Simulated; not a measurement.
## In2O3 (R-3c):Ga_In, thermodynamic levels from a 80-atom cell

Aim: at which Fermi levels does Ga_In in In2O3 (R-3c) change its charge? The model is a cell of 80 host atoms with 1 In taken out and 1 Ga put in.

Main program and level: unnamed code; place-levels on r2SCAN runs: charge-transition levels and formation energies with image-charge correction and potential alignment at the atomic sites; PAW set soft_1.

**Measured values to reproduce.**

For In2O3, rhombohedral (corundum-type), from the matched diffraction card and hexagonal indexing (hydrothermally grown microspheres, annealed at 400 C), “Fabrication and performance enhancement of an In2O3/BiVO4 heterojunction for N-butanol gas sensing applications” (2024, pmc:11650617) gives, by UV-visible absorption, Tauc-type extrapolation: band gap (optical gap from linear extrapolation of the absorption edge) 3.08 eV [Tauc-type extrapolation of powder absorption edge; transition type (direct or indirect) …].

In doubt: warnings of the run leave room for a lower electronic state (in some of the runs), so energies may not be the lowest and differences between runs may mislead.

### Step 1. Starting point

The cell holds 80 atoms: 31 In, 1 Ga and 48 O. Its edges and angles: a = 11.607 Å, b = 11.607 Å, c = 11.607 Å, α = 56.7°, β = 56.7°, γ = 56.7°. It derives from In2O3 (space group R-3c). Nearest the centre at fractional (0.429, 0.429, 0.429): Ga2 at 0.00 Å, O50 at 2.13 Å, O28 at 2.13 Å, O19 at 2.13 Å, O27 at 2.26 Å, O16 at 2.26 Å, O45 at 2.26 Å, In1 at 3.12 Å.

Known beforehand: the electronic dielectric constant, (5.22, 5.22, 4.98), and the static one, (12.14, 12.14, 15.15), computed on the host (DFPT, PBEsol, on the r2SCAN cell), and a cell off the functional's own equilibrium shifts the ionic part.

The cell's shortest repeat is 11.0 Å.

### Step 2. Charge states

A transition level is the Fermi level at which two charge states cost the same, so each charge needs its own total energy, at its own relaxed structure.

Random displacements of about 0.05 Å break the site symmetry at the start, so that the relaxation can reach a distorted minimum if there is one. Forces are taken at one point at (¼, ¼, ¼). The cell holds 1 electron more than the neutral one, with a uniform background that keeps it neutral on the whole. The electron count is odd, so at least one spin is unpaired; this run locks the moment at 1 μB.

The sampling was tested on the host first: at the k-points planned (1x1x1 shifted 0.25 0.25 0.25) its energy lies 0.006 eV an atom from the dense-mesh value, under the bound of 0.02 eV set for this test; that bounds the host's error, not the defect's.

One state's input; the others differ in charge, spin, start and seed, and in occupations where the table says so.

Contents of qm1_M1.relax/input.yaml:

```yaml
crystal:
  lattice:
    - [5.50869548, 3.18044685, 9.70899349]
    - [-5.50869548, 3.18044685, 9.70899349]
    - [0.0, -6.36089361, 9.70899352]
  atoms:
    - { symbol: In, position: [0.32146711, 0.32146711, 0.32146711] }
    - { symbol: Ga, position: [0.42853289, 0.42853289, 0.42853289] }
[... 8 atom lines left out ...]
    - { symbol: In, position: [0.32146711, 0.32146711, 0.82146711] }
[... 4 atom lines left out ...]
    - { symbol: O, position: [0.375, 0.22670556, 0.52329444] }
[... 1 atom line left out ...]
    - { symbol: O, position: [0.47670556, 0.125, 0.77329444] }
    - { symbol: O, position: [0.27329444, 0.47670556, 0.625] }
[... 1 atom line left out ...]
    - { symbol: In, position: [0.32146711, 0.82146711, 0.32146711] }
[... 5 atom lines left out ...]
    - { symbol: O, position: [0.22670556, 0.52329444, 0.375] }
    - { symbol: O, position: [0.47670556, 0.625, 0.27329444] }
[... 1 atom line left out ...]
    - { symbol: O, position: [0.125, 0.77329444, 0.47670556] }
[... 3 atom lines left out ...]
    - { symbol: In, position: [0.07146711, 0.57146711, 0.57146711] }
[... 1 atom line left out ...]
    - { symbol: O, position: [0.375, 0.72670556, 0.52329444] }
[... 4 atom lines left out ...]
    - { symbol: In, position: [0.82146711, 0.32146711, 0.32146711] }
[... 3 atom lines left out ...]
    - { symbol: O, position: [0.52329444, 0.375, 0.22670556] }
[... 3 atom lines left out ...]
    - { symbol: O, position: [0.77329444, 0.47670556, 0.125] }
    - { symbol: O, position: [0.625, 0.27329444, 0.47670556] }
[... 3 atom lines left out ...]
    - { symbol: In, position: [0.57146711, 0.07146711, 0.57146711] }
    - { symbol: O, position: [0.52329444, 0.375, 0.72670556] }
[... 8 atom lines left out ...]
    - { symbol: In, position: [0.57146711, 0.57146711, 0.07146711] }
[... 2 atom lines left out ...]
    - { symbol: O, position: [0.72670556, 0.52329444, 0.375] }
[... 12 atom lines left out ...]
    - { symbol: O, position: [0.625, 0.77329444, 0.97670556] }
  host:
    repeats: [2, 2, 2]
    atoms:
      - { symbol: In, position: [0.64293421, 0.64293421, 0.64293421] }
      - { symbol: In, position: [0.85706579, 0.85706579, 0.85706579] }
      # ... 8 more atoms of the perfect host
total_charge: -1
basis:
  ecutwfc: 500
  xc_grid: 2
hamiltonian:
  xc: r2scan
  pseudopotentials: { kind: paw, paw: { folder: soft_1 } }
kpoints:
  mp_grid: { grid: [1, 1, 1], shift: [0.25, 0.25, 0.25] }
magnetization:
  spin_polarized: true
  initial_magnetization: 1
  spin_locking: { lock_magnetization: hard }
scf:
  occupations: { method: fixed }
  max_iter: 80
output:
  forces: true
  charged_corrections:
    epsilon: [5.22, 5.22, 4.98]
    static_epsilon: [12.14, 12.14, 15.15]
    defect_position: [0.428533, 0.428533, 0.428533]
relax:
  f_tol: 0.02
  max_steps: 80
  random_displacement: { amplitude: 0.05, seed: 2019 }
checkpoint:
  write: "../qm1_M1.relax.run"
  compress: false
  write_wavefunctions: true
  write_every: 100000
```

Started as:

```
> dft run input.yaml --threads 8 --pin off --max-ram 15073MiB --backend cpu --events-out ev --progress --plain --runs-dir out
```

Defect states can disperse in a cell of this size, so the energy is taken again at a 2×2×2 shifted mesh, on the relaxed structure.

The run of this state that the levels use, under r2SCAN:

Contents of qm1_M1.point/input.yaml:

```yaml
crystal:
  checkpoint: "../qm1_M1.relax.run"
  host: checkpoint
total_charge: -1
basis:
  ecutwfc: 500
  xc_grid: 2
hamiltonian:
  xc: r2scan
  pseudopotentials: { kind: paw, paw: { folder: soft_1 } }
kpoints:
  mp_grid: { grid: [2, 2, 2], shift: [0.5, 0.5, 0.5] }
magnetization:
  spin_polarized: true
  initial_magnetization: 1
  spin_locking: { lock_magnetization: hard }
scf:
  occupations: { method: fermi_dirac, width: 0.01 }
  max_iter: 80
output:
  forces: true
  eigenvalues: true
  charged_corrections:
    epsilon: [5.22, 5.22, 4.98]
    static_epsilon: [12.14, 12.14, 15.15]
    defect_position: [0.428533, 0.428533, 0.428533]
  eigenstates: { localisation: true }
  populations: true
  efg: {}
  band_densities: [{ bands: [v1, v1] }, { bands: [c1, c1] }]
  write_density: true
  write_potential: true
  volumetric_format: npy
checkpoint:
  read: "../qm1_M1.relax.run"
  write: "../qm1_M1.point.run"
  compress: false
  write_wavefunctions: false
  write_every: 100000
```

Relaxations under r2SCAN at one point at (¼, ¼, ¼); times on 8 threads of Arm Neoverse V1, shared host:

| charge | moment (μB) | occupations | outcome | steps | largest displacement against the far atoms (Å) | time |
| --- | --- | --- | --- | --- | --- | --- |
| −1 | 1 | fixed | converged | 5 | 0.17 | 5.5 min |
| 0 | 0 | fixed | converged | 5 | 0.17 | 2.5 min |
| +1 | 1 | fixed | converged | 9 | 0.18 | 13 min |

Single points under r2SCAN at a 2×2×2 shifted mesh; times on 8 threads of Arm Neoverse V1, shared host:

| charge | moment (μB) | occupations | outcome | time |
| --- | --- | --- | --- | --- |
| −1 | 1 | fermi-dirac | converged | 5.4 min |
| 0 | 0 | fermi-dirac | converged | 2.4 min |
| +1 | 1 | fermi-dirac | converged | 7.7 min |

Distances (Å) from Ga2 to the nearest atoms after relaxation with r2SCAN:

| charge | moment (μB) | 1. | 2. | 3. | 4. | 5. | 6. |
| --- | --- | --- | --- | --- | --- | --- | --- |
| −1 | 1 | O 1.98 | O 1.98 | O 1.98 | O 2.15 | O 2.15 | O 2.15 |
| 0 | 0 | O 1.98 | O 1.98 | O 1.98 | O 2.15 | O 2.15 | O 2.15 |
| +1 | 1 | O 1.97 | O 1.98 | O 1.98 | O 2.14 | O 2.14 | O 2.14 |

### Step 3. Placing the levels, r2SCAN

A charged cell interacts with its images and the background, and its potential has another zero than the host's. place-levels removes the first by a point-charge model, screened by the static dielectric constant since the ions have relaxed around the charge, and the second by comparing potentials at atoms far from the defect.

The host is a run of the defect-free crystal in the same cutoffs, grids and k-points, so that basis and sampling errors cancel in part in the differences. The host is run in a cell of 10 atoms on a matching mesh. Its band edges are searched through the zone by a band path, so the gap is smaller than, or equal to, that on the mesh. Chemical potentials are energies per atom of In (body-centred tetragonal) and Ga (alpha-Ga (Cmce)), run with the same functional and cutoff.

Contents of levels.point.yaml:

```yaml
host:
  run: host.point.run
states: [qm1_M1.point.run, q0.point.run, qp1_M1.point.run]
geometry_from:
  qm1_M1.point.run: qm1_M1.relax.run
  q0.point.run: q0.relax.run
  qp1_M1.point.run: qp1_M1.relax.run
  host.point.run: host.relax.run
chemical_potentials:
  In:
    energy: -5611.882005
    dataset: <sha256 of the dataset>
  Ga:
    energy: -3790.270342
    dataset: <sha256 of the dataset>
epsilon: [5.22, 5.22, 4.98]
static_epsilon: [12.14, 12.14, 15.15]
vertical:
  - { from: qm1_M1.point.run, to: qm1_M1.point_neutral.run }
  - { from: qp1_M1.point.run, to: qp1_M1.point_neutral.run }
```

Started as:

```
> dft place-levels levels.point.yaml -- --threads 8 --pin off --max-ram 15073MiB
```

Numbers of over 12 decimals in the logs are rounded to 6 here.

The program printed:

```text
[... repeated set-up lines and file paths are left out, and long positions are rounded to six places ...]
(+1/0) 0.000 eV above the valence edge (-0.095 eV without the band-filling correction), 1.801 eV under the conduction edge
(0/-1) 1.815 eV above the valence edge (+3.071 eV without the band-filling correction), in the conduction band
formation energy of charge +1: -0.167 eV with the Fermi level at the valence edge
formation energy of charge 0: -0.167 eV with the Fermi level at the valence edge
formation energy of charge -1: +1.647 eV with the Fermi level at the valence edge
vertical -1 to 0: no energy, since no alignment is typed
  the change from vertical[0].from (qm1_M1.point.run) to vertical[0].to (qm1_M1.point_neutral.run): by its potential at epsilon [5.22, 5.22, 4.98] it stands at 0.905 0.906 0.906, with an rms radius of about 7.3 Å (4.2 4.2 4.2 Å across the planes of the cell's [...]
vertical +1 to 0: no energy, since no alignment is typed
  the change from vertical[1].from (qp1_M1.point.run) to vertical[1].to (qp1_M1.point_neutral.run): by its potential at epsilon [5.22, 5.22, 4.98] it stands at 0.382 0.427 0.410, with an rms radius of about 4.9 Å (2.8 2.8 2.9 Å across the planes of the cell's [...]
  edges by r2scan, gap 1.801 eV; the host is sampled to repeats of 22.03 Å
  the defect's cells are sampled to repeats of 22.03 Å, like sampling
  charge +1: -205080.4540 eV with its correction of -0.026 eV, at epsilon [12.14, 12.14, 15.15], aligned at sites: -0.1837 eV, mean over 29 atomic sites at or beyond 5.51 Å from the host's site at [0.4285, 0.4285, 0.4285] by the defect at [0.4285, 0.4285, [...]
  states[2] (qp1_M1.point.run): levels filled in part (TS 0.013 eV): its energy is of no whole electron's
  charge 0: +0.000 eV for its dipole among its images, +0.000 omitted
  charge -1: -205060.5191 eV with its correction of +0.214 eV, at epsilon [12.14, 12.14, 15.15], aligned at sites: -0.0562 eV, mean over 29 atomic sites at or beyond 5.51 Å from the host's site at [0.4285, 0.4285, 0.4285] by the defect at [0.4285, 0.4285, [...]
  of states[2] (qp1_M1.point.run): it parts from the run at its places by a charge that spreads by about 2.9 Å along one vector (1.6 Å or more is wide), by its potential at epsilon [5.22, 5.22, 4.98], taken for that of held ions (one typed too small widens [...]
  of states[0] (qm1_M1.point.run): it parts from the run at its places by a charge that spreads by about 4.2 Å along one vector (1.6 Å or more is wide), by its potential at epsilon [5.22, 5.22, 4.98], taken for that of held ions (one typed too small widens [...]
  of vertical[0].from (qm1_M1.point.run): its moments are held at its close (magnetization.spin_locking), by a field of 0.490 eV a Bohr magneton, and its energy and levels are of the state that this holds: a run that lets them go can end lower; [...]
  vertical[1].from (qp1_M1.point.run): levels filled in part (TS 0.013 eV): its energy is of no whole electron's
  of vertical[1].from (qp1_M1.point.run): stability_check_not_made; [...]
```

Elapsed: 0.42 s, on 8 threads of Arm Neoverse V1, shared host.

Levels between the charges placed, in eV above the valence top:

|  | gap (eV) | (+1/0) | (0/−1) |
| --- | --- | --- | --- |
| r2SCAN | 1.80 | 0.00 | 1.81 |

Corrections by state:

| charge | moment (μB) | image terms and alignment (eV) | band filling (eV) | ε used | over the lowest of its charge, as the program ranks them, band filling apart (eV) |
| --- | --- | --- | --- | --- | --- |
| +1 | 1.0 | -0.026 | -0.095 | principal values (12.14, 12.14, 15.15) | 0.000 |
| 0 | 0.0 | 0.000 | - | - | 0.000 |
| −1 | 1.0 | 0.214 | -1.257 | principal values (12.14, 12.14, 15.15) | 0.000 |

The charged structures listed were also run neutral, and place-levels reads from each pair, by the potential or the spins, how wide the charge is by which they differ; that can be the carrier of either run.

| charge | rms radius (Å) | spread where it is widest against the cell (Å) | wide from (Å) | reading |
| --- | --- | --- | --- | --- |
| +1 | 4.9 | 2.93 | 1.57 | wide |
| −1 | 7.3 | 4.21 | 1.57 | wide |

The neutral runs of these pairs need not share the spin of the lowest neutral state, and very wide values only mean spread over the cell.

From the program's caveats on the states, each cut to its opening words:

- charge +1 (1 μB): it parts from the run at its places by a charge that spreads by about 2.9 Å along one vector (1.6 Å or more is wide), by its potential at epsilon [5.22, 5.22, [...]
- charge +1 (1 μB): a band-filling correction moves a carrier to the host's band edge, which changes its energy by -0.095 eV
- charge +1 (1 μB), −1 (1 μB): flagged: stability check not made
- charge −1 (1 μB): it parts from the run at its places by a charge that spreads by about 4.2 Å along one vector (1.6 Å or more is wide), by its potential at epsilon [5.22, 5.22, [...]
- charge −1 (1 μB): a band-filling correction moves a carrier to the host's band edge, which changes its energy by -1.257 eV
- charge −1 (1 μB): its moments are held at its close (magnetization.spin_locking), by a field of 0.490 eV a Bohr magneton, and its energy and levels are of the state that this [...]

The host's formation energy from the elements is -1.822 eV per atom; it sets how far the chemical potentials can move.

Formation energies (eV), In-rich (Δμ(In) = 0.00 eV, Δμ(O) = -3.04 eV, Δμ(Ga) = 0.00 eV):

| charge | Fermi level at the valence top | at the conduction bottom |
| --- | --- | --- |
| +1 | -0.17 | 1.63 |
| 0 | -0.17 | -0.17 |
| −1 | 1.65 | -0.15 |

Formation energies (eV), O-rich (Δμ(O) = 0.00 eV, Δμ(In) = -4.56 eV, Δμ(Ga) = 0.00 eV):

| charge | Fermi level at the valence top | at the conduction bottom |
| --- | --- | --- |
| +1 | -4.72 | -2.92 |
| 0 | -4.72 | -4.72 |
| −1 | -2.91 | -4.71 |

### Step 4. Effect of the sampling

The relaxations' own energies give the levels at their sampling, for comparison.

Contents of levels.relax_mesh.yaml:

```yaml
host:
  run: host.relax.run
states: [qm1_M1.relax.run, q0.relax.run, qp1_M1.relax.run]
chemical_potentials:
  In:
    energy: -5611.882005
    dataset: <sha256 of the dataset>
  Ga:
    energy: -3790.270342
    dataset: <sha256 of the dataset>
```

Started as:

```
> dft place-levels levels.relax_mesh.yaml -- --threads 8 --pin off --max-ram 15073MiB
```

The program printed:

```text
(+1/0) 0.004 eV beneath the valence edge (-0.111 eV without the band-filling correction), in the valence band
[...]
formation energy of charge +1: -0.159 eV with the Fermi level at the valence edge
formation energy of charge 0: -0.163 eV with the Fermi level at the valence edge
formation energy of charge -1: +1.650 eV with the Fermi level at the valence edge
  edges by r2scan, gap 1.795 eV; the host is sampled to repeats of 11.02 Å
[... the lines on each state left out ...]
```

The job ended after 0.14 s (8 threads).

Levels between neighbouring charges, in eV above the valence top:

|  | gap (eV) | (+1/0) | (0/−1) |
| --- | --- | --- | --- |
| one point at (¼, ¼, ¼) | 1.80 | 0.00 | 1.81 |
| a 2×2×2 shifted mesh | 1.80 | 0.00 | 1.81 |

Going from one point at (¼, ¼, ¼) to a 2×2×2 shifted mesh moves formation energies against the elements by up to 0.01 eV; band-filling terms, which differ between samplings, are in these energies.

### Step 5. Outcome

- gap of the host: 1.80 eV (r2SCAN)
- level (plus 1/0): 0.00 eV above the valence top (-0.09 eV above the valence top without the band-filling term)
- level (0/minus 1): 1.81 eV above the valence top, past the conduction bottom (3.07 eV above the valence top without the band-filling term)
- lowest of the charges placed, just above the valence top (0.02 eV): 0
- lowest of the charges placed, just below the conduction bottom (0.02 eV): 0
- lowest formation energy at mid-gap of the charges run, In-rich: -0.17 eV
- lowest formation energy at mid-gap of the charges run, O-rich: -4.72 eV

Of the charges placed (−1, 0 and +1), 0 is the lowest from 0.02 eV above the valence top to 0.02 eV below the conduction bottom, a gap of 1.80 eV. States placed: +1 at 1 μB; 0 at 0 μB; −1 at 1 μB. Other spin states or structures, where not listed, weren't placed. The program finds carriers beyond a band edge of the host and adds a band-filling term at charge −1 (-1.26 eV) and +1 (-0.09 eV); steps to such a charge show no bound level, and a defect level inside a band would be read the same way. Ga is taken at its element; compounds, which aren't counted here, bound the chemical potentials and would shift these formation energies. The lowest formation energy (In-rich and O-rich) is negative across the gap, so the defect would form by itself: these chemical potentials lie beyond what competing compounds allow, or the host is unstable against it. Going from one point at (¼, ¼, ¼) to a 2×2×2 shifted mesh moves formation energies against the elements by up to 0.01 eV; band-filling terms, which differ between samplings, are in these energies. What this leaves open: r2SCAN makes the gap too small and tends to spread out bound carriers; where a gas molecule sets a chemical potential or the host's formation energy, its binding is uncorrected; spin–orbit coupling, which can matter with heavy atoms, is left out.

Comparison with the measured values:

| quantity | measured | r2SCAN |
| --- | --- | --- |
| band gap (least gap of the host; the measured gap is an optical one, which needn't be the least gap) (eV) | 3.08 | 1.80 (-1.28 eV) |

Measured values from pmc:11650617 (2024).

**Verdict.** The band gap is off by -1.28 eV. Local and semilocal functionals usually give gaps below the measured ones. An optical gap can lie under the band gap by the exciton's binding. Spin-orbit coupling, left out here, can change the gap with such heavy elements. Zero-point and thermal motion shift the measured gap.

[Logs are printed without paths, hosts, clocks, repeated set-up lines and the standing remarks that a program may print on its own settings, such as how far it seeks lower states.]

[Hosts, paths, dates, database ids (printed as entryN), source tags and the programs' standing remarks are cut or masked in the printed files.]

[Where a table of states has a column of steps, it counts the stored structures, which are thinned; the runs took as many ionic steps or more.]

[A defect's name tells the site on which it was built; relaxed atoms can leave that site.]

[For some hosts the program warned that the k-mesh of the response run may be too coarse for force constants and the static dielectric constant; such warnings are not shown here.]
